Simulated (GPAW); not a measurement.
# O K ELNES/XANES of Ag2O3 (Pn-3m) from DFT, part 2 of 3

Aim: the near-edge shape at the O K edge of Ag2O3 (Pn-3m), and what the core hole does to it.

GPAW 26.7.0; X-ray absorption from dipole matrix elements to empty bands, plane-wave PAW PBE.

So far. Step 2 (Ground state of the crystal): The mesh shows no gap, so the system is treated as a metal and the core electron is put at the Fermi level (neutral cell). Step 3 (Spectrum without a core hole, O atom 5): Main maxima below 24 eV (height): 0.4 eV (7.00), 4.9 eV (0.97), 8.7 eV (1.54) and 16.5 eV (1.23). A K edge sees empty p states on the absorber.

## 5. Spectrum with XCH, O atom 5

The holes are 6.9 Å apart. In GPAW the data set carries the hole's charge, so charge=0 means a charged cell and charge=-1 a neutral one. The excited electron is kept in the cell, where it fills the lowest empty states and screens the hole. After the field has converged, empty bands are computed with the density fixed and the dipole matrix elements are summed.

xas.py reads:

```python
import numpy as np
from ase import Atoms
from ase.parallel import parprint, paropen
from gpaw import GPAW, PW, FermiDirac, Mixer, MixerDif, setup_paths
from gpaw.test import gen
setup_paths.insert(0, '.')
gen('O', name='fch1s', xcname='PBE', corehole=(1, 0, 1), write_xml=True)
from gpaw.mpi import world
world.barrier()

atoms = Atoms('Ag8O12',
    cell=[[4.904, 0, 4.904],
     [0, 4.904, 4.904],
     [0, -4.904, 4.904]],
    scaled_positions=[[0.75, 0.125, 0.875],
     [0.75, 0.625, 0.375],
     [0.75, 0.125, 0.375],
     [0.75, 0.625, 0.875],
     [0.25, 0.625, 0.875],
     [0.25, 0.125, 0.375],
     [0.25, 0.125, 0.875],
     [0.25, 0.625, 0.375],
     [0, 0.25, 0.25],
     [0, 0.75, 0.75],
     [0, 0.5, 0],
     [0, 0, 0.5],
     [0.5, 0, 0.5],
     [0.5, 0.5, 0],
     [0, 0.25, 0.75],
     [0, 0.75, 0.25],
     [0.5, 0, 0],
     [0.5, 0.5, 0.5],
     [0.5, 0.75, 0.75],
     [0.5, 0.25, 0.25]],
    pbc=True)
atoms.calc = calc = GPAW(legacy_gpaw=True, mode=PW(500), xc='PBE', setups={8: 'fch1s'},
    kpts={'size': (4, 4, 4), 'gamma': True}, occupations=FermiDirac(0.1),
    charge=-1, mixer=Mixer(0.1, 5, 50), maxiter=150,
    convergence={'density': 0.0001}, txt='scf.txt')
energy = atoms.get_potential_energy() + calc.get_reference_energy()
ef = calc.get_fermi_level()
out = dict(energy=energy, fermi=ef, forces=atoms.get_forces().tolist())
parprint(f'all-electron energy {energy:.4f} eV, Fermi level {ef:.4f} eV')
ev = np.array([[calc.get_eigenvalues(k, s) for k in range(len(calc.get_ibz_k_points()))] for s in range(calc.get_number_of_spins())])
out['homo'], out['lumo'], out['counts'] = ev[ev < ef].max(), ev[ev > ef].min(), sorted(set((ev < ef).sum((0, 2)).tolist()))
out['filled'] = (ev[:, 0] < ef).sum(1).tolist()

from ase.units import Ha
from gpaw.xas import dipole_matrix_elements
nb = int(calc.get_number_of_electrons() / 2) + 143
top, nb = nb, nb + 8 + nb // 12
nscf = calc.fixed_density(kpts={'size': (4, 4, 4), 'gamma': True}, nbands=nb,
    convergence={'bands': top, 'eigenstates': 1e-5}, maxiter=60, txt='nscf.txt')
cell = atoms.cell.array
ops = [cell.T @ U.T @ np.linalg.inv(cell.T) for U in nscf.wfs.kd.symmetry.op_scc]
E = np.arange(-6, 34, 0.1)
fwhm = np.interp(E, [4, 25], [0.9, 3.5])
Y, X, zero, highest = 0, 0, 1e9, 1e9
for spin in range(nscf.get_number_of_spins()):
    wfs = nscf.wfs
    A = dipole_matrix_elements(wfs.setups[8])
    eps = np.zeros((wfs.kd.nibzkpts, nb))
    d = np.zeros((3, A.shape[1], wfs.kd.nibzkpts, nb), complex)
    for kpt in wfs.kpt_u:
        if kpt.s == spin and 8 in kpt.P_ani:
            eps[kpt.k] = kpt.eps_n * Ha
            d[:, :, kpt.k] = (kpt.weight * wfs.nspins / 2) ** 0.5 * np.inner(A, kpt.P_ani[8])
    world.sum(eps)
    world.sum(d)
    T = np.einsum('amkn,bmkn->abkn', d, d.conj()).real
    T = sum(np.einsum('ai,ijkn,bj->abkn', R, T, R) for R in ops) / len(ops)
    empty = eps > ef
    zero, highest = min(zero, eps[empty].min()), min(highest, eps[:, top - 1].min())
    lines = [(eps, T, empty)] if spin == 0 else lines + [(eps, T, empty)]
for eps, T, empty in lines:
    f = np.einsum('aakn->akn', T).reshape(3, -1)
    x = eps.ravel() - zero
    w = np.interp(x, E, fwhm) / 2.35482
    g = np.exp(-0.5 * ((E[:, None] - x) / w) ** 2) / (w * (2 * np.pi) ** 0.5)
    Y = Y + (f * empty.ravel()) @ g.T
    X = X + (f * ~empty.ravel()) @ g.T
out.update(E=E.round(2).tolist(), xas=Y.tolist(), xes=X.tolist(), zero=zero, valid=highest - zero, nk=len(eps), nb=nb)
for i in range(0, len(E), 10):
    parprint(f'{E[i]:7.2f}', *(f'{v:10.3e}' for v in Y[:, i]))
import json
with paropen('out.json', 'w') as f:
    json.dump(out, f)
```

The run is started by

```bash
> OMP_NUM_THREADS=1 mpirun -n 4 gpaw python xas.py
```

Numbers of over 12 decimals in the logs are rounded to 6 here.

Output:

```text
Input parameters:
  charge: -1
  convergence: {density: 0.0001}
  kpts: {gamma: True,
         size: (4, 4, 4)}
  maxiter: 150
  mixer: {backend: pulay,
          beta: 0.1,
          method: separate,
          nmaxold: 5,
          weight: 50}
  mode: {ecut: 500.0,
         name: pw}
  occupations: {fixmagmom: False,
                name: fermi-dirac,
                width: 0.1}
  setups: {8: fch1s}
  xc: PBE

Initialize ...

[... PAW data sets ...]

Reference energy: -1180718.039511  # eV

Spin-paired calculation

[... convergence settings ...]
Symmetries present (total): 4
  [... symmetry matrices ...]

64 k-points: 4 x 4 x 4 Monkhorst-Pack grid + [1/8,1/8,1/8]
18 k-points in the irreducible part of the Brillouin zone
       k-points in crystal coordinates                weights
   0:     0.00000000    0.00000000    0.00000000          1/64
   1:     0.25000000   -0.25000000   -0.25000000          2/64
   2:     0.25000000   -0.25000000    0.25000000          2/64
   3:     0.25000000    0.00000000    0.00000000          4/64
   4:     0.25000000    0.00000000    0.25000000          4/64
   5:     0.25000000    0.25000000   -0.25000000          2/64
   6:     0.25000000    0.25000000    0.00000000          4/64
   7:     0.25000000    0.25000000    0.25000000          2/64
   8:     0.50000000    0.00000000    0.00000000          2/64
   9:     0.50000000    0.00000000    0.25000000          8/64
          ...
  17:     0.50000000    0.50000000    0.50000000          1/64

Wave functions: Plane wave expansion
  Cutoff energy: 500.000 eV
  Number of coefficients (min, max): 5961, 6008
  Pulay-stress correction: 0.000000 eV/Ang^3 (de/decut=0.000000)
  Using FFTW library
  Wavefunction extrapolation:
    Improved wavefunction reuse through dual PAW basis

Occupation numbers: Fermi-Dirac:
  width: 0.1000  # eV

Eigensolver
   Davidson(niter=2)

Densities:
  Coarse grid: 36*36*36 grid
  Fine grid: 72*72*72 grid
  Total Charge: 0.000000

Density mixing:
  Method: separate
  Backend: pulay
  Linear mixing parameter: 0.1
  old densities: 5
  Width of damping distribution: 1.1
  Damping of long wavelength oscillations: 50

[... Hamiltonian set-up ...]
Number of atoms: 20
Number of atomic orbitals: 144
Number of bands in calculation: 130
Number of valence electrons: 209
Bands to converge: occupied

... initialized

Initializing position-dependent things.

Density initialized from atomic densities
Creating initial wave functions:
  130 bands from LCAO basis set

               O  Ag
                   Ag

         O  Ag O
             Ag Ag
           O     O
               O  Ag
          Ag
        O  O  O
         O  Ag O

        O

Atomic positions and initial magnetic moments

Positions:
   0 Ag     3.678000   -3.678000    8.582000    ( 0.0000,  0.0000,  0.0000)
   1 Ag     3.678000    1.226000    8.582000    ( 0.0000,  0.0000,  0.0000)
   2 Ag     3.678000   -1.226000    6.130000    ( 0.0000,  0.0000,  0.0000)
   3 Ag     3.678000   -1.226000   11.034000    ( 0.0000,  0.0000,  0.0000)
   4 Ag     1.226000   -1.226000    8.582000    ( 0.0000,  0.0000,  0.0000)
   5 Ag     1.226000   -1.226000    3.678000    ( 0.0000,  0.0000,  0.0000)
   6 Ag     1.226000   -3.678000    6.130000    ( 0.0000,  0.0000,  0.0000)
[...]
17 O      2.452000    0.000000    7.356000    ( 0.0000,  0.0000,  0.0000)
  18 O      2.452000    0.000000    9.808000    ( 0.0000,  0.0000,  0.0000)
  19 O      2.452000    0.000000    4.904000    ( 0.0000,  0.0000,  0.0000)

Unit cell:
           periodic     x           y           z      points  spacing
  1. axis:    yes    4.904000    0.000000    4.904000    36     0.1362
  2. axis:    yes    0.000000    4.904000    4.904000    36     0.1573
  3. axis:    yes    0.000000   -4.904000    4.904000    36     0.1573

  Lengths:   6.935303   6.935303   6.935303
  Angles:   90.000000  60.000000  60.000000

Effective grid spacing dv^(1/3) = 0.1716

iter:   1  -131.372423
iter:   2  -110.360192   -1.02  -1.11
iter:   3  -101.819808   -1.33  -1.25
iter:   4   -95.744278   -1.62  -1.40
iter:   5   -94.212336   -1.78  -1.55
iter:   6   -93.434754   -3.03  -1.59
iter:   7   -92.893631   -2.71  -1.69
iter:   8   -92.783834   -3.29  -1.86
iter:   9   -92.710154   -3.36  -2.07
iter:  10   -92.705216c  -4.10  -2.39
iter:  11   -92.701045c  -4.50  -2.69
iter:  12   -92.700496c  -5.53  -2.92
iter:  13   -92.699546c  -4.87  -2.99
iter:  14   -92.699610c  -5.43  -3.31
iter:  15   -92.699618c  -6.60  -3.61
iter:  16   -92.699629c  -6.79  -3.75
iter:  17   -92.699638c  -6.92  -3.95
iter:  18   -92.699642c  -7.50c -4.11c

Converged after 18 iterations.

Dipole moment: (0.000000, -34.241141, -0.128436) |e|*Ang

Energy contributions relative to reference atoms: (reference = -1180718.039511)

Kinetic:       +151.554562
Potential:     -148.255339
External:        +0.000000
XC:             -96.658118
Entropy (-ST):   -0.509553
Local:           +0.914029
SIC:             +0.000000
--------------------------
Free energy:    -92.954418
Extrapolated:   -92.699642

Showing only first 2 kpts
 Kpt  Band  Eigenvalues  Occupancy
  0   102      6.70383    0.10129
  0   103      6.70410    0.10104
  0   104      7.06472    0.00289
  0   105      7.06485    0.00288

  1   102      6.21364    1.75543
  1   103      6.23081    1.71613
  1   104      6.25950    1.63883
[...]
Fermi level: 6.41074

No gap
No difference between direct/indirect transitions

Forces in eV/Ang:
  0 Ag    0.01978   -0.01978    0.01475
  1 Ag   -0.65354    0.65354    0.58526
  2 Ag   -0.65354   -0.65354   -0.58526
  3 Ag    0.01978    0.01978   -0.01475
  4 Ag   -0.01978    0.01978    0.01475
  5 Ag    0.65354   -0.65354    0.58526
  6 Ag    0.65354    0.65354   -0.58526
[...]
17 O     0.27094    0.00000   -0.00000
 18 O     0.00000    0.02205    0.00000
 19 O    -0.00000   -0.02205    0.00000
Scalar-relativistic atomic PBE calculation for O (Oxygen, Z=8)
Core hole in 1s state (1s occupation: 1.0)
300 radial gridpoints.
|------------------------------------------------|
|------------------------------------------------|
[... the atom generator's iteration count ...]

Energy contributions:
-------------------------
Kinetic:      +54.482386
XC:            -6.221029
Potential:   -102.872811
-------------------------
Total:        -54.611454

state      eigenvalue         ekin         rmax
-----------------------------------------------
1s^1.0 :   -21.894578    30.998381        0.126
2s^2.0 :    -1.608483     4.112072        0.796
2p^4.0 :    -1.062351     3.814965        0.685
-----------------------------------------------
(units: Bohr and Hartree)

Generating PAW setup
Kinetic energy of the core from tauc = 31.023928
Cutoffs:
rc(s)=1.300
rc(p)=1.130
rc(d)=1.170
rc(vbar)=1.300
rc(comp)=1.260
rc(nct)=1.300

Kinetic energy of the core states: 30.998381
Charge: 1.0
Core electrons: 1.0
Valence electrons: 6.0
Pseudo-core charge: 0.000187
Shape function alpha=6.299
Pseudo-electron charge 5.288669
state    eigenvalue         norm
--------------------------------
2s(2) :    -1.608483     1.066038
*s    :    -0.608483
2p(4) :    -1.062351     0.789101
*p    :    -0.062351
*d    :     0.000000
--------------------------------

Diagonalizing with gridspacing h=0.050

state   all-electron     PAW
-------------------------------
2s:      -1.608483    -1.609927
2p:      -1.062351    -1.068630
*d:                   -0.061610
*f:                   -0.013338
-------------------------------
all-electron energy -1180810.7392 eV, Fermi level 6.4107 eV
[...]
31.00  2.715e-05  2.715e-05  3.304e-05
  32.00  2.890e-05  2.890e-05  3.554e-05
  33.00  3.121e-05  3.121e-05  4.135e-05
```

Elapsed: 6.9 min, on 4 MPI ranks of Arm Neoverse V2, shared host; peak memory 0.69 GiB.

The O K spectrum, O atom 5, excited-electron core hole (neutral cell) (energy from the lowest empty level; intensity scaled to a mean of 1 over the first 20 eV):

| E (eV) | intensity |
| --- | --- |
| -2.0 | 0.00 |
| -1.0 | 0.05 |
| 0.0 | 3.17 |
| 1.0 | 0.49 |
| 2.0 | 0.00 |
| 3.0 | 0.06 |
| 4.0 | 0.59 |
| 5.0 | 1.09 |
| 6.0 | 0.26 |
| 7.0 | 0.85 |
| 8.0 | 1.76 |
| 9.0 | 1.71 |
| 10.0 | 0.88 |
| 11.0 | 0.69 |
| 12.0 | 0.88 |
| 13.0 | 1.07 |
| 14.0 | 1.21 |
| 15.0 | 1.39 |
| 16.0 | 1.58 |
| 17.0 | 1.38 |
| 18.0 | 1.01 |
| 19.0 | 0.87 |
| 20.0 | 0.80 |
| 21.0 | 0.74 |
| 22.0 | 0.89 |
| 23.0 | 1.18 |
| 24.0 | 1.38 |
| 25.0 | 1.38 |
| 26.0 | 1.26 |
| 27.0 | 1.06 |
| 28.0 | 0.85 |
| 29.0 | 0.68 |
| 30.0 | 0.58 |
| 31.0 | 0.56 |
| 32.0 | 0.60 |

Main maxima below 24 eV (height): 0.2 eV (3.51), 4.8 eV (1.13), 8.5 eV (1.88) and 16.1 eV (1.58). 

The total-energy difference is 536.92 eV. One term is added: -8.91 eV, since the hole is spin-paired here and a spin-polarised one costs that much less in the free atom (computed apart). The photon energy is then 528.01 eV. The functional leaves an error of a few eV in such absolute values.

## 6. Spectrum with HCH, O atom 5

The holes are 6.9 Å apart. The data set carries half a charge, which charge=0 leaves uncompensated but for the background. Half a hole is Slater's transition state, a compromise that weakens the attraction. After the field has converged, empty bands are computed with the density fixed and the dipole matrix elements are summed.

Changed against the first core-hole run: core hole from full to half.

xas.py: that of step 5 with these lines changed.

```diff
@@ -6,3 +6,3 @@
 setup_paths.insert(0, '.')
-gen('O', name='fch1s', xcname='PBE', corehole=(1, 0, 1), write_xml=True)
+gen('O', name='hch1s', xcname='PBE', corehole=(1, 0, 0.5), write_xml=True)
 from gpaw.mpi import world
@@ -35,5 +35,5 @@
     pbc=True)
-atoms.calc = calc = GPAW(legacy_gpaw=True, mode=PW(500), xc='PBE', setups={8: 'fch1s'},
+atoms.calc = calc = GPAW(legacy_gpaw=True, mode=PW(500), xc='PBE', setups={8: 'hch1s'},
     kpts={'size': (4, 4, 4), 'gamma': True}, occupations=FermiDirac(0.1),
-    charge=-1, mixer=Mixer(0.1, 5, 50), maxiter=150,
+    charge=0, mixer=Mixer(0.1, 5, 50), maxiter=150,
     convergence={'density': 0.0001}, txt='scf.txt')
```

Output:

```text
Input parameters:
  convergence: {density: 0.0001}
  kpts: {gamma: True,
         size: (4, 4, 4)}
  maxiter: 150
  mixer: {backend: pulay,
          beta: 0.1,
          method: separate,
          nmaxold: 5,
          weight: 50}
  mode: {ecut: 500.0,
         name: pw}
  occupations: {fixmagmom: False,
                name: fermi-dirac,
                width: 0.1}
  setups: {8: hch1s}
  xc: PBE

Initialize ...

[...]
*p    :     0.337816
*d    :     0.000000
--------------------------------

Diagonalizing with gridspacing h=0.050

state   all-electron     PAW
-------------------------------
2s:      -1.217503    -1.218782
2p:      -0.662184    -0.667169
*d:                    0.000469
*f:                    0.033675
-------------------------------
all-electron energy -1181089.9325 eV, Fermi level 6.3202 eV
[...]
32.00  3.127e-05  3.127e-05  3.724e-05
  33.00  3.353e-05  3.353e-05  4.231e-05
[key lines of the parts left out:]
Converged after 18 iterations.
Dipole moment: (0.000000, -34.420071, -0.008112) |e|*Ang
Free energy:    -84.568711
Fermi level: 6.32022
```

Elapsed: 6.8 min, on 4 MPI ranks; peak memory 0.69 GiB.

| E (eV) | first run | this run |
| --- | --- | --- |
| -2.0 | 0.00 | 0.00 |
| -1.0 | 0.05 | 0.04 |
| 0.0 | 3.17 | 4.56 |
| 1.0 | 0.49 | 1.49 |
| 2.0 | 0.00 | 0.00 |
| 3.0 | 0.06 | 0.04 |
| 4.0 | 0.59 | 0.38 |
| 5.0 | 1.09 | 1.02 |
| 6.0 | 0.26 | 0.36 |
| 7.0 | 0.85 | 0.52 |
| 8.0 | 1.76 | 1.36 |
| 9.0 | 1.71 | 1.65 |
| 10.0 | 0.88 | 0.98 |
| 11.0 | 0.69 | 0.58 |
| 12.0 | 0.88 | 0.70 |
| 13.0 | 1.07 | 0.87 |
| 14.0 | 1.21 | 1.01 |
| 15.0 | 1.39 | 1.13 |
| 16.0 | 1.58 | 1.33 |
| 17.0 | 1.38 | 1.29 |
| 18.0 | 1.01 | 0.98 |
| 19.0 | 0.87 | 0.80 |
| 20.0 | 0.80 | 0.72 |
| 21.0 | 0.74 | 0.63 |
| 22.0 | 0.89 | 0.68 |
| 23.0 | 1.18 | 0.91 |
| 24.0 | 1.38 | 1.13 |
| 25.0 | 1.38 | 1.20 |
| 26.0 | 1.26 | 1.14 |
| 27.0 | 1.06 | 1.00 |
| 28.0 | 0.85 | 0.81 |
| 29.0 | 0.68 | 0.64 |
| 30.0 | 0.58 | 0.52 |
| 31.0 | 0.56 | 0.47 |
| 32.0 | 0.60 | 0.49 |

Against the first run the r.m.s. difference is 42 %. The highest intensity below 16 eV goes from 0.2 eV (3.51) to 0.3 eV (5.98).

(Continued in part 3 of 3.)

[Banner, clock and machine lines of the logs are left out without a mark of their own.]

[Logs are printed without paths, hosts, clocks, repeated set-up lines and the standing remarks that a program may print on its own settings, such as how far it seeks lower states.]

[Hosts, paths, dates, database ids (printed as entryN), source tags and the programs' standing remarks are cut or masked in the printed files.]

[Lists of maxima count a maximum above −3 eV only where it reaches 4 % of the highest in the window and stands out from its surroundings by 2 % of it (1.5 % where it reaches 55 %); shoulders and weaker maxima are passed over, and of the rest the first, up to two pre-edge ones and the few strongest are named.]
